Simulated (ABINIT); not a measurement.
# InP (F-43m): G0W0 with and without spin-orbit coupling, part 2 of 2

Is the spin-orbit change of the gap of InP (F-43m) the same in DFT and in GW?

ABINIT 10.8.3; PBE and many-body steps on it, plane waves. Known limits of the many-body steps: not at the basis limit; mesh may overstate the screening; screening head approximate; no spin-orbit coupling in some runs; coarse k mesh.

So far. Step 4 (Scalar-relativistic): The gap on the mesh goes from 0.71 eV to 1.37 eV, a correction of +0.66 eV. Step 5 (Empty states on the mesh, 4×4×4 mesh, 242 bands): On this mesh the gap is 0.682 eV.

The database entry behind the starting cell differs from later determinations by our own check (0.1 to 0.3 % short, probably kX units), so it need not match the best structure at ambient conditions.

### Step 7. With spin-orbit coupling

This step: G0W0 on PBE with spin-orbit coupling, plane waves, norm-conserving pseudopotentials.

run.abi reads:

```
acell 3*1.0 Angstrom
rprim 
  0.000000000000 2.930500000000 2.930500000000
  2.930500000000 -0.000000000000 2.930500000000
  2.930500000000 2.930500000000 0.000000000000
ntypat 2
znucl 49 15
natom 2
typat 1 2
xred 
  0.000000000000 0.000000000000 0.000000000000
  0.250000000000 0.250000000000 0.250000000000
pp_dirpath "pseudos"
pseudos "In.upf, P.upf"
ecut 33
nspinor 2
ngkpt 4 4 4
nshiftk 1
shiftk 0 0 0
kptopt 1
chksymbreak 0
istwfk *1
occopt 1
irdwfk 1
optdriver 4
nband 220
gwcalctyp 0
ecutsigx 33
symsigma 0
nkptgw 1
kptgw 
  0.0000000000 0.0000000000 0.0000000000
bdgw 
  23 30
ecuteps 5.5
irdscr 1
ppmodel 1
indata_prefix "in"
outdata_prefix "out"
tmpdata_prefix "tmp"
```

Command:

```sh
> OMP_NUM_THREADS=1 mpirun -n 4 abinit run.abi > log
```

Numbers of over 12 decimals in the logs are rounded to 6 here.

The program printed:

```text
.Version 10.8.3 of ABINIT. v10.8.2 released Aug 2026.

 Symmetries : space group F-4 3 m (#216); Bravais cF (face-center cubic)
[... echo of the input left out ...]
== DATASET  1 ==================================================================
-   mpi_nproc: 4, omp_nthreads: 1 (-1 if OMP is not activated)

--- !DatasetInfo
iteration_state: {dtset: 1, }
dimensions: {natom: 2, nkpt: 8, mband: 220, nsppol: 1, nspinor: 2, nspden: 1, mpw: 3119, }
cutoff_energies: {ecut:  33.0, pawecutdg:  -1.0, }
electrons: {nelect:   2.60000000E+01, charge:   0.00000000E+00, occopt:   1.00000000E+00, tsmear:   1.00000000E-02, }

 SIGMA: Calculation of the GW corrections

 Based on a program developped by R.W. Godby, V. Olevano, G. Onida, and L. Reining.
 Incorporated in ABINIT by V. Olevano, G.-M. Rignanese, and M. Torrent.
.Using double precision arithmetic ; gwpc =  8

[... cell and pseudopotentials left out ...]
--------------------------------------------------------------------------------

 ==== K-mesh for the wavefunctions ====
 Number of points in the irreducible wedge :     8
[... list of points left out ...]
 Together with 24 symmetry operations and time-reversal symmetry
 yields    64 points in the full Brillouin Zone.

 ==== Q-mesh for screening function ====
 Number of points in the irreducible wedge :     8
[... list of points left out ...]
 Together with 24 symmetry operations and time-reversal symmetry
 yields    64 points in the full Brillouin Zone.

 vcoul_init : cutoff-mode = AUXILIARY_FUNCTION
 q-points for optical limit:   1
     1)      0.000010    0.000020    0.000030
 setmesh: FFT mesh size selected  =    45x   45x   45
          total number of points  =        91125

 Number of electrons calculated from density =   26.0000; Expected =   26.0000
[...]
number of symmetry operations                      24
 number of k-points in BZ                           64
 number of q-points in BZ                           64
 number of frequencies for dSigma/dE                 9
 frequency step for dSigma/dE [eV]                0.25
 number of omega for Sigma on real axis              0
 max omega for Sigma on real axis  [eV]           0.00
 zcut for avoiding poles [eV]                     0.10

 EPSILON^-1 parameters (SCR file):
 dimension of the eps^-1 matrix on file            181
 dimension of the eps^-1 matrix used               181
 number of plane-waves for wavefunctions          3119
 number of bands                                   220
 number of q-points in IBZ                           8
 number of frequencies                               2
 number of real frequencies                          1
 number of imag frequencies                          1

 matrix elements of self-energy operator (all in [eV])

 Perturbative Calculation

--- !SelfEnergy_ee
iteration_state: {dtset: 1, }
kpoint     : [   0.000,    0.000,    0.000, ]
spin       : 1
KS_gap     :    0.682
QP_gap     :    1.343
Delta_QP_KS:    0.661
data: !SigmaeeData |
     Band     E0 <VxcDFT>   SigX SigC(E0)      Z dSigC/dE  Sig(E)    E-E0       E
       23   4.997 -12.897 -14.774   1.215   0.779  -0.284 -13.413  -0.516   4.482
       24   4.997 -12.897 -14.774   1.215   0.779  -0.284 -13.413  -0.515   4.482
       25   4.997 -12.897 -14.770   1.212   0.779  -0.284 -13.412  -0.515   4.482
[...]
29   8.744 -10.865  -6.398  -4.158   0.798  -0.253 -10.619   0.247   8.990
       30   8.744 -10.865  -6.397  -4.159   0.798  -0.253 -10.619   0.247   8.990

== END DATASET(S) ==============================================================
================================================================================

 -outvars: echo values of variables after computation  --------
           etotal      0.0000000000E+00
            nband         220
             nkpt           8
          spgroup         216
 [... the other variables as echoed above ...]

 Calculation completed.
```

The job ended after 97 s (4 MPI ranks of Intel Xeon 6975P-C (Granite Rapids), shared host; peak memory 2 GiB; 6.5 min of CPU time).

Numbers from this step:

```yaml
g0w0_gap_on_the_points_computed: 1.342 eV
starting_gap_on_the_mesh: 0.6816 eV
k_of_the_valence_top: 0, 0, 0
k_of_the_conduction_bottom: 0, 0, 0
z_at_the_valence_top: 0.779
z_at_the_conduction_bottom: 0.794
least_direct_g0w0_gap_on_the_computed_points: 1.342 eV
```

Against G0W0 in ABINIT (4×4×4 mesh, 110 bands, screening to 149.7 eV, Godby-Needs plasmon pole), the gap moves by −0.027 eV.

### Step 8. Side by side

Times are wall times on 4 MPI ranks of Intel Xeon 6975P-C (Granite Rapids), shared host. The host was busy with other work, so they are no guide to cost. A run's time includes the screening step that it read.

```csv
run,mesh,bands,screening cutoff (eV),DFT gap (eV),gap on the mesh (eV),direct (eV),ε∞ used,time
scalar-relativistic,4×4×4,110,149.7,0.709,1.369,1.369,47.63,29 s
with spin-orbit coupling,4×4×4,220,149.7,0.682,1.342,1.342,47.58,5.4 min
```

### Step 9. What came out

| Quantity | Value |
| --- | --- |
| scalar-relativistic | 1.369 eV |
| with spin-orbit coupling | 1.342 eV |
| known limits | not at the basis limit; mesh may overstate the screening; screening head approximate; no spin-orbit coupling in some runs; coarse k mesh |

**Reading.** With spin-orbit coupling: −0.027 eV against scalar-relativistic, −0.027 eV of it in the start. Bands and cutoff are finite, so the gap is not at the basis limit. The miss can reach some tenths of an eV and take either sign; the mesh is an error of its own. In the G0W0 runs levels were corrected at 1 k point alone, so a gap called «on the mesh» is the least over those, and an edge elsewhere would be missed. The 4×4×4 mesh is coarse for this cell, which bears on the long-range parts of exchange and screening. The RPA ε∞ on this mesh reaches over 25; with a narrow direct gap a coarse mesh can overstate it, and the correction is then too small. The long-wavelength limit of the screening leaves out the non-local commutator, which shifts ε∞.

[Paths, hosts, dates, memory and timing lines, banners, echoed tables and standing remarks are left out of the program output.]

[Logs are printed without paths, hosts, clocks, repeated set-up lines and the standing remarks that a program may print on its own settings, such as how far it seeks lower states.]

[Runs of the session that timed out or met a known fault of the program may be left out.]

[Hosts, paths, dates, database ids (printed as entryN), source tags and the programs' standing remarks are cut or masked in the printed files.]

[G0W0 gaps are taken among the corrected bands and points alone; a level outside them can change the order at an edge.]

[Where the unnamed code stands beside ABINIT at settings called matched, ABINIT's density can come from a denser mesh and the files from another edition; pairs whose starting gaps differed by over 0.03 eV were left out, so agreement reads better than it is.]
